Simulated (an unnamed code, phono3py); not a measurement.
# LiH (Fm-3m): solver, mesh and scattering choices in phono3py

The second- and third-order constants of LiH come from an earlier supercell run; what does phono3py make of them?

What experiment has found for this phase:
- thermal conductivity 15 W/m/K near room temperature (given in “Combining the AFLOW GIBBS and Elastic Libraries to efficiently and robustly screen thermo-mechanical properties of solids”, 2017, arXiv:1611.05714)
- thermal conductivity 15 W/m/K near room temperature (given in “Predicting the lattice thermal conductivity of solids by solving the Boltzmann transport equation: AFLOW - AAPL an automated, accurate and efficient framework”, 2017, arXiv:1611.05481)

Calculated with phono3py 4.10.0; DFT LDA, scalar-relativistic, plane waves, PAW; PAW set soft_1; phono3py on the unnamed code's force constants.

The database entry behind the starting cell differs from later determinations by our own check (the deuteride, about 0.2 % short), so it need not match the best structure at ambient conditions.

## Step 1: The structure

Symmetry: Fm-3m, No. 225, cubic system. The conventional cell has a = 3.908 Å, b = 3.908 Å, c = 3.908 Å, α = 90.00°, β = 90.00°, γ = 90.00°. Nearest to Li lie 6 H at 1.95 Å. H has 6 Li at 1.95 Å nearest. Farther neighbours are not listed.

As a file:

```cif
data_structure
_symmetry_space_group_name_H-M 'P 1'
_symmetry_Int_Tables_number 1
_cell_length_a 2.7636
_cell_length_b 2.7636
_cell_length_c 2.7636
_cell_angle_alpha 60.000
_cell_angle_beta 60.000
_cell_angle_gamma 60.000
_cell_volume 14.93
loop_
_atom_site_label
_atom_site_type_symbol
_atom_site_fract_x
_atom_site_fract_y
_atom_site_fract_z
_atom_site_occupancy
Li1 Li 0.00000 0.00000 0.00000 1
H2 H 0.50000 0.50000 0.50000 1
```

## Step 2: Relaxation-time solution

The base run: each mode relaxes on its own with natural isotopes, and rates are split into normal and umklapp parts.

Contents of phono3py.yaml:

```yaml
phono3py:
  version: "4.10.0"
  frequency_unit_conversion_factor: 15.633302
  symmetry_tolerance: 1.00000e-05

physical_unit:
  atomic_mass: "AMU"
  length: "angstrom"

space_group:
  type: "Fm-3m"
  number: 225
  Hall_symbol: "-F 4 2 3"

primitive_matrix:
- [  1.000000000000000,  0.000000000000000,  0.000000000000000 ]
- [  0.000000000000000,  1.000000000000000,  0.000000000000000 ]
- [  0.000000000000000,  0.000000000000000,  1.000000000000000 ]

supercell_matrix:
- [   4,   0,   0 ]
- [   0,   4,   0 ]
- [   0,   0,   4 ]

# [primitive_cell block left out]
unit_cell:
  lattice:
  - [     0.000000000000000,     1.954175606400000,     1.954175606400000 ] # a
  - [     1.954175606400000,     0.000000000000000,     1.954175606400000 ] # b
  - [     1.954175606400000,     1.954175606400000,     0.000000000000000 ] # c
  points:
  - symbol: Li # 1
    coordinates: [  0.000000000000000,  0.000000000000000,  0.000000000000000 ]
    mass: 6.940000
    reduced_to: 1
  - symbol: H # 2
    coordinates: [  0.500000000000000,  0.500000000000000,  0.500000000000000 ]
    mass: 1.008000
    reduced_to: 2

# [supercell block left out]
phonon_supercell_matrix:
- [   8,   0,   0 ]
- [   0,   8,   0 ]
- [   0,   0,   8 ]

# [phonon_primitive_cell block left out]
# [phonon_supercell block left out]
nac:
  born_effective_charge:
  - # 1 (Li)
    - [  1.024697945446324,  0.000000000000000,  0.000000000000000 ]
    - [  0.000000000000000,  1.024697945446325,  0.000000000000000 ]
    - [  0.000000000000000,  0.000000000000000,  1.024697945446324 ]
  - # 2 (H)
    - [ -1.024697945446324,  0.000000000000000,  0.000000000000000 ]
    - [  0.000000000000000, -1.024697945446325,  0.000000000000000 ]
    - [  0.000000000000000,  0.000000000000000, -1.024697945446324 ]
  dielectric_constant:
    - [  4.980948560506002,  0.000000000000000,  0.000000000000000 ]
    - [  0.000000000000000,  4.980948560506002,  0.000000000000000 ]
    - [  0.000000000000000,  0.000000000000000,  4.980948560506002 ]
  unit_conversion_factor: 14.399645
```

Launch:

```console
$ phono3py phono3py.yaml --mesh 27 27 27 --br --isotope --nu --ts 100 150 200 300 400 500
```

The program printed:

```text
Rust backend (phonors) using rayon (8 threads).
Running in phono3py.load mode.
Spglib version 2.8.0
----------------------------- General settings -----------------------------
Run mode: conductivity-RTA
HDF5 data compression filter: gzip
Crystal structure was read from "phono3py.yaml".
Supercell (dim): [4 4 4]
Phonon supercell (dim-fc2): [8 8 8]
Primitive matrix:
  [1. 0. 0.]
  [0. 1. 0.]
  [0. 0. 1.]
Spacegroup: Fm-3m (225)
Use -v option to watch primitive cell, unit cell, and supercell structures.
NAC parameters were read from "phono3py.yaml".
fc3 was read from "fc3.hdf5".
fc2 was read from "fc2.hdf5".
----------------------------- Force constants ------------------------------
Max drift of fc3: -0.00000000 (yyy) -0.00000000 (yyy) -0.00000000 (yyy)
Max drift of fc2: 0.00000000 (xx) 0.00000000 (xx)
--------------------------- Calculation settings ---------------------------
Non-analytical term correction (NAC): True
NAC unit conversion factor:  14.39964
BZ integration: Tetrahedron-method
Temperature:  100.0  150.0  200.0  300.0  400.0 ... 500.0
Cutoff frequency: 0.01
Mesh sampling: [ 27 27 27 ]
Generating grid system ... [ 27 27 27 ]
fc3-r2q-transformation over three atoms: True
--------------------------- Phonon calculations ----------------------------
Use NAC by Gonze et al. (no real space sum in current implementation)
  PRB 50, 13035(R) (1994), PRB 55, 10355 (1997)
  G-cutoff distance: 1.69, Number of G-points: 307, Lambda: 0.39
Running harmonic phonon calculations...
-------------------- Lattice thermal conductivity (RTA) --------------------
Running heat capacity calculations...
Running velocity calculations...
Running isotope scattering calculations with tetrahedron method...
======================= Grid point 0 (1/560) =======================
q-point: ( 0.00  0.00  0.00)
Boundary mean free path (millimeter): 1000.000
Mass variance parameters: 1.46e-03 1.15e-04
Number of triplets: 560
Frequency     group velocity (x, y, z)     |gv|
   0.000   (   0.000    0.000    0.000)    0.000
   0.000   (   0.000    0.000    0.000)    0.000
   0.000   (   0.000    0.000    0.000)    0.000
  19.365   (   0.000    0.000    0.000)    0.000
  19.365   (   0.000    0.000    0.000)    0.000
  19.365   (   0.000    0.000    0.000)    0.000
======================= Grid point 1 (2/560) =======================
q-point: ( 0.04  0.00  0.00)
Boundary mean free path (millimeter): 1000.000
Mass variance parameters: 1.46e-03 1.15e-04
Number of triplets: 1834
Frequency     group velocity (x, y, z)     |gv|
   1.194   ( -41.328   41.328   41.328)   71.582
   1.194   ( -41.328   41.328   41.328)   71.582
   1.823   ( -63.755   63.755   63.755)  110.427
  19.549   ( -12.697   12.697   12.697)   21.992
  19.549   ( -12.697   12.697   12.697)   21.992
  32.953   (  -1.302    1.302    1.302)    2.256
[557 grid points left out]
======================= Grid point 4784 (560/560) =======================
q-point: (-0.26  0.48  0.22)
Boundary mean free path (millimeter): 1000.000
Mass variance parameters: 1.46e-03 1.15e-04
Number of triplets: 5110
Frequency     group velocity (x, y, z)     |gv|
  11.115   (  15.235    2.904   -0.000)   15.510
  12.052   ( -15.808   18.433   -0.000)   24.283
  12.148   (   2.170  -19.487    0.000)   19.607
  27.303   (  14.131    3.724   -0.000)   14.613
  28.687   ( -15.091   32.128   -0.000)   35.496
  28.912   (   3.849  -33.285    0.000)   33.507
=================== End of collection of collisions ===================
----------- Thermal conductivity (W/m-k) with tetrahedron method -----------
#  T(K)        xx         yy         zz         yz         xz         xy
  100.0     125.176    125.176    125.176      0.000      0.000      0.000
  150.0      62.725     62.725     62.725     -0.000      0.000      0.000
  200.0      44.909     44.909     44.909     -0.000      0.000      0.000
  300.0      29.023     29.023     29.023     -0.000      0.000      0.000
  400.0      21.479     21.479     21.479     -0.000      0.000      0.000
  500.0      17.162     17.162     17.162     -0.000      0.000      0.000

Thermal conductivity related properties were written into
"kappa-m272727.hdf5".
Summary of calculation was written in "phono3py.yaml".
```

Elapsed: 13 min, on 8 threads of Arm Neoverse V2, shared host; peak memory 0.59 GiB.

This step gave:

```yaml
kappa_at_300_k: 29.02 W/m/K
kappa_xx_yy_zz_at_300_k: 29.02, 29.02, 29.02 W/m/K
normal_share_of_three_phonon_scattering_at_300_k: 0.63
```

W/m/K. Kappa, by row:

```csv
T (K),xx,yy,zz,yz,xz,xy
100,125.2,125.2,125.2,0,0,0
150,62.72,62.72,62.72,0,0,0
200,44.91,44.91,44.91,0,0,0
300,29.02,29.02,29.02,0,0,0
400,21.48,21.48,21.48,0,0,0
500,17.16,17.16,17.16,0,0,0
```

The lattice thermal conductivity, xx by temperature:

```csv
temperature (K),"lattice thermal conductivity, xx (W/m/K)"
100,125
150,62.7
200,44.9
300,29.0
400,21.5
500,17.2
```

Mean scattering rate at 300 K against frequency:

```csv
frequency (THz),normal (1/ps),umklapp (1/ps)
0.7,0.0408,0.00231
2.1,0.0392,0.0082
3.5,0.189,0.0299
4.8,0.357,0.074
6.2,0.319,0.0839
7.6,0.245,0.0625
9.0,0.204,0.0742
10.4,0.149,0.117
11.8,0.271,0.322
13.2,0.593,0.445
14.5,1.1,0.948
15.9,1.02,1.24
17.3,-,-
18.7,1.77,0
20.1,2.49,0.547
21.4,3.98,1.43
22.8,6.18,2.92
24.2,3.92,2.62
25.6,1.69,1.86
27.0,0.686,1.15
28.4,0.307,0.465
29.8,2.5,0.889
31.1,7.84,3.25
32.5,15.9,4.61
```

The base value at 300 K is 29.0 W/(m K).

The lattice thermal conductivity, xx is 29.0 W/m/K at 300 K, going as T^-1.1 above 200 K.

## Step 3: Two programs, one set of constants

This step: DFT LDA, scalar-relativistic, plane waves, PAW; PAW set soft_1 (unnamed code).

The unnamed code's figure includes its coherence part. Comparison, by row:

```csv
T (K),unnamed-code RTA (W/m/K),phono3py RTA (W/m/K),difference (%)
100,125.3,125.2,-0.08
150,62.79,62.72,-0.11
200,44.99,44.91,-0.18
300,29.18,29.02,-0.55
400,21.73,21.48,-1.15
500,17.49,17.16,-1.89
```

## Step 4: Another q-mesh, third order supercell 4×4×4, supercell 8×8×8

The q-mesh of the transport sums changes, with the same scattering terms.

This step: DFT LDA, scalar-relativistic, plane waves, PAW; PAW set soft_1; phono3py on the unnamed code's force constants (phono3py 4.10.0).

phono3py.yaml is that of step 2.

Launch:

```console
$ phono3py phono3py.yaml --mesh 5 5 5 --br --isotope --ts 100 300
```

The program printed:

```text
[banner, memory and clock lines left out]
Rust backend (phonors) using rayon (8 threads).
Running in phono3py.load mode.
Spglib version 2.8.0
----------------------------- General settings -----------------------------
Run mode: conductivity-RTA
HDF5 data compression filter: gzip
Crystal structure was read from "phono3py.yaml".
Supercell (dim): [4 4 4]
Phonon supercell (dim-fc2): [8 8 8]
Primitive matrix:
  [1. 0. 0.]
  [0. 1. 0.]
  [0. 0. 1.]
Spacegroup: Fm-3m (225)
Use -v option to watch primitive cell, unit cell, and supercell structures.
NAC parameters were read from "phono3py.yaml".
fc3 was read from "fc3.hdf5".
fc2 was read from "fc2.hdf5".
----------------------------- Force constants ------------------------------
Max drift of fc3: -0.00000000 (yyy) -0.00000000 (yyy) -0.00000000 (yyy)
Max drift of fc2: 0.00000000 (xx) 0.00000000 (xx)
--------------------------- Calculation settings ---------------------------
Non-analytical term correction (NAC): True
NAC unit conversion factor:  14.39964
BZ integration: Tetrahedron-method
Temperature:  100.0  300.0
Cutoff frequency: 0.01
Mesh sampling: [ 5 5 5 ]
Generating grid system ... [ 5 5 5 ]
fc3-r2q-transformation over three atoms: True
--------------------------- Phonon calculations ----------------------------
  PRB 50, 13035(R) (1994), PRB 55, 10355 (1997)
  G-cutoff distance: 1.69, Number of G-points: 307, Lambda: 0.39
Running harmonic phonon calculations...
-------------------- Lattice thermal conductivity (RTA) --------------------
Running heat capacity calculations...
Running velocity calculations...
Running isotope scattering calculations with tetrahedron method...
======================= Grid point 0 (1/10) =======================
q-point: ( 0.00  0.00  0.00)
Boundary mean free path (millimeter): 1000.000
Mass variance parameters: 1.46e-03 1.15e-04
Number of triplets: 10
Frequency     group velocity (x, y, z)     |gv|
   0.000   (   0.000    0.000    0.000)    0.000
   0.000   (   0.000    0.000    0.000)    0.000
   0.000   (   0.000    0.000    0.000)    0.000
  19.365   (   0.000    0.000    0.000)    0.000
  19.365   (   0.000    0.000    0.000)    0.000
  19.365   (   0.000    0.000    0.000)    0.000
======================= Grid point 1 (2/10) =======================
q-point: ( 0.20  0.00  0.00)
Boundary mean free path (millimeter): 1000.000
Mass variance parameters: 1.46e-03 1.15e-04
Number of triplets: 19
Frequency     group velocity (x, y, z)     |gv|
   5.562   ( -28.199   28.199   28.199)   48.842
   5.562   ( -28.199   28.199   28.199)   48.842
   9.189   ( -52.346   52.346   52.346)   90.666
  22.596   ( -22.897   22.897   22.897)   39.659
  22.596   ( -22.897   22.897   22.897)   39.659
  33.153   (   2.614   -2.614   -2.614)    4.528
[7 grid points left out]
======================= Grid point 40 (10/10) =======================
q-point: ( 0.60  0.40  0.20)
Boundary mean free path (millimeter): 1000.000
Mass variance parameters: 1.46e-03 1.15e-04
Number of triplets: 39
Frequency     group velocity (x, y, z)     |gv|
  10.252   (   0.000    0.618   24.200)   24.207
  11.224   (   0.000   21.854   12.161)   25.010
  13.206   (  -0.000   -3.095  -15.112)   15.426
  26.437   (  -0.000    1.394   24.062)   24.103
  27.379   (   0.000   34.487   19.779)   39.756
  30.396   (  -0.000  -19.764  -22.950)   30.287
=================== End of collection of collisions ===================
----------- Thermal conductivity (W/m-k) with tetrahedron method -----------
#  T(K)        xx         yy         zz         yz         xz         xy
  100.0      33.445     33.445     33.445      0.000      0.000      0.000
  300.0      21.748     21.748     21.748      0.000      0.000      0.000

Thermal conductivity related properties were written into
"kappa-m555.hdf5".
Summary of calculation was written in "phono3py.yaml".
```

It took 12 s on 8 threads; peak memory 0.59 GiB; 13 s of CPU time.

This step gave:

* κ at 300 K: 21.75 W/m/K
* κ xx, yy, zz at 300 K: 21.75, 21.75, 21.75 W/m/K

W/m/K. Kappa, by row:

```csv
T (K),xx,yy,zz,yz,xz,xy
100,33.45,33.45,33.45,0,0,0
300,21.75,21.75,21.75,0,0,0
```

This mesh is too coarse for the transport sums: κ at 300 K comes out at 21.8 against 29.0 W/(m K) in the base run.

## Step 5: Another q-mesh, third order supercell 4×4×4, supercell 8×8×8 (run 2)

The q-mesh of the transport sums changes, with the same scattering terms.

phono3py.yaml is that of step 4.

Launch:

```console
$ phono3py phono3py.yaml --mesh 9 9 9 --br --isotope --ts 100 300
```

The program printed:

```text
[banner, memory and clock lines left out]
Rust backend (phonors) using rayon (8 threads).
Running in phono3py.load mode.
Spglib version 2.8.0
----------------------------- General settings -----------------------------
Run mode: conductivity-RTA
HDF5 data compression filter: gzip
Crystal structure was read from "phono3py.yaml".
Supercell (dim): [4 4 4]
Phonon supercell (dim-fc2): [8 8 8]
Primitive matrix:
  [1. 0. 0.]
  [0. 1. 0.]
  [0. 0. 1.]
Spacegroup: Fm-3m (225)
Use -v option to watch primitive cell, unit cell, and supercell structures.
[...]
Number of triplets: 205
Frequency     group velocity (x, y, z)     |gv|
[...]
28.125   (  -0.000   34.484   11.248)   36.272
  29.611   (  -0.000  -26.054  -22.040)   34.126
=================== End of collection of collisions ===================
----------- Thermal conductivity (W/m-k) with tetrahedron method -----------
#  T(K)        xx         yy         zz         yz         xz         xy
  100.0      73.444     73.444     73.444      0.000      0.000      0.000
  300.0      25.129     25.129     25.129     -0.000      0.000      0.000

Thermal conductivity related properties were written into
"kappa-m999.hdf5".
Summary of calculation was written in "phono3py.yaml".
```

Elapsed: 14 s, on 8 threads; peak memory 0.59 GiB.

κ at 300 K goes from 29.0 in the base run to 25.1 W/(m K).

## Step 6: Another q-mesh, third order supercell 4×4×4, supercell 8×8×8 (run 3)

The q-mesh of the transport sums changes, with the same scattering terms.

phono3py.yaml is that of step 5.

Launch:

```console
$ phono3py phono3py.yaml --mesh 13 13 13 --br --isotope --ts 100 300
```

The program printed:

```text
[banner, memory and clock lines left out]
Rust backend (phonors) using rayon (8 threads).
Running in phono3py.load mode.
Spglib version 2.8.0
----------------------------- General settings -----------------------------
Run mode: conductivity-RTA
HDF5 data compression filter: gzip
Crystal structure was read from "phono3py.yaml".
Supercell (dim): [4 4 4]
Phonon supercell (dim-fc2): [8 8 8]
Primitive matrix:
  [1. 0. 0.]
  [0. 1. 0.]
  [0. 0. 1.]
Spacegroup: Fm-3m (225)
Use -v option to watch primitive cell, unit cell, and supercell structures.
[...]
Number of triplets: 595
Frequency     group velocity (x, y, z)     |gv|
[...]
28.359   (  -0.000   34.300    7.854)   35.188
  29.310   (  -0.000  -28.689  -19.231)   34.538
=================== End of collection of collisions ===================
----------- Thermal conductivity (W/m-k) with tetrahedron method -----------
#  T(K)        xx         yy         zz         yz         xz         xy
  100.0      94.716     94.716     94.716      0.000      0.000      0.000
  300.0      27.560     27.560     27.560     -0.000      0.000      0.000

Thermal conductivity related properties were written into
"kappa-m131313.hdf5".
Summary of calculation was written in "phono3py.yaml".
```

Elapsed: 23 s, on 8 threads; peak memory 0.59 GiB; 96 s of CPU time.

κ at 300 K goes from 29.0 in the base run to 27.6 W/(m K).

## Step 7: Another q-mesh, third order supercell 4×4×4, supercell 8×8×8 (run 4)

The q-mesh of the transport sums changes, with the same scattering terms.

phono3py.yaml is that of step 6.

Launch:

```console
$ phono3py phono3py.yaml --mesh 19 19 19 --br --isotope --ts 100 300
```

The program printed:

```text
[banner, memory and clock lines left out]
Rust backend (phonors) using rayon (8 threads).
Running in phono3py.load mode.
Spglib version 2.8.0
----------------------------- General settings -----------------------------
Run mode: conductivity-RTA
HDF5 data compression filter: gzip
Crystal structure was read from "phono3py.yaml".
Supercell (dim): [4 4 4]
Phonon supercell (dim-fc2): [8 8 8]
Primitive matrix:
  [1. 0. 0.]
  [0. 1. 0.]
  [0. 0. 1.]
Spacegroup: Fm-3m (225)
Use -v option to watch primitive cell, unit cell, and supercell structures.
[...]
Number of triplets: 1810
Frequency     group velocity (x, y, z)     |gv|
[...]
28.695   ( -20.246   30.680   -0.000)   36.758
  28.960   (   5.463  -33.128    0.000)   33.575
=================== End of collection of collisions ===================
----------- Thermal conductivity (W/m-k) with tetrahedron method -----------
#  T(K)        xx         yy         zz         yz         xz         xy
  100.0     117.668    117.668    117.668     -0.000      0.000      0.000
  300.0      28.780     28.780     28.780     -0.000      0.000      0.000

Thermal conductivity related properties were written into
"kappa-m191919.hdf5".
Summary of calculation was written in "phono3py.yaml".
```

Elapsed: 1.9 min, on 8 threads; peak memory 0.59 GiB.

W/m/K. Kappa, by row:

```csv
T (K),xx,yy,zz,yz,xz,xy
100,117.7,117.7,117.7,0,0,0
300,28.78,28.78,28.78,0,0,0
```

κ at 300 K goes from 29.0 in the base run to 28.8 W/(m K).

## Step 8: Mesh convergence

This step: DFT LDA, scalar-relativistic, plane waves, PAW; PAW set soft_1 (phono3py 4.10.0).

Series, by row:

```csv
mesh points along each axis,kappa at 100 K (W/m/K),kappa at 300 K (W/m/K),seconds
5,33.45,21.75,12.3
9,73.44,25.13,13.72
13,94.72,27.56,23.19
19,117.7,28.78,113.3
```

(Part 1 of 2 ends here.)

[Logs are printed without paths, hosts, clocks, repeated set-up lines and the standing remarks that a program may print on its own settings, such as how far it seeks lower states.]

[Hosts, paths, dates, database ids (printed as entryN), source tags and the programs' standing remarks are cut or masked in the printed files.]

[A step with changed settings may run another functional than the one named; its input shows which.]

[Pressures of single members of a volume series are the stress at the run's cutoff; with an incomplete basis they can lie off −dE/dV of the same runs, and they are not shown converged.]
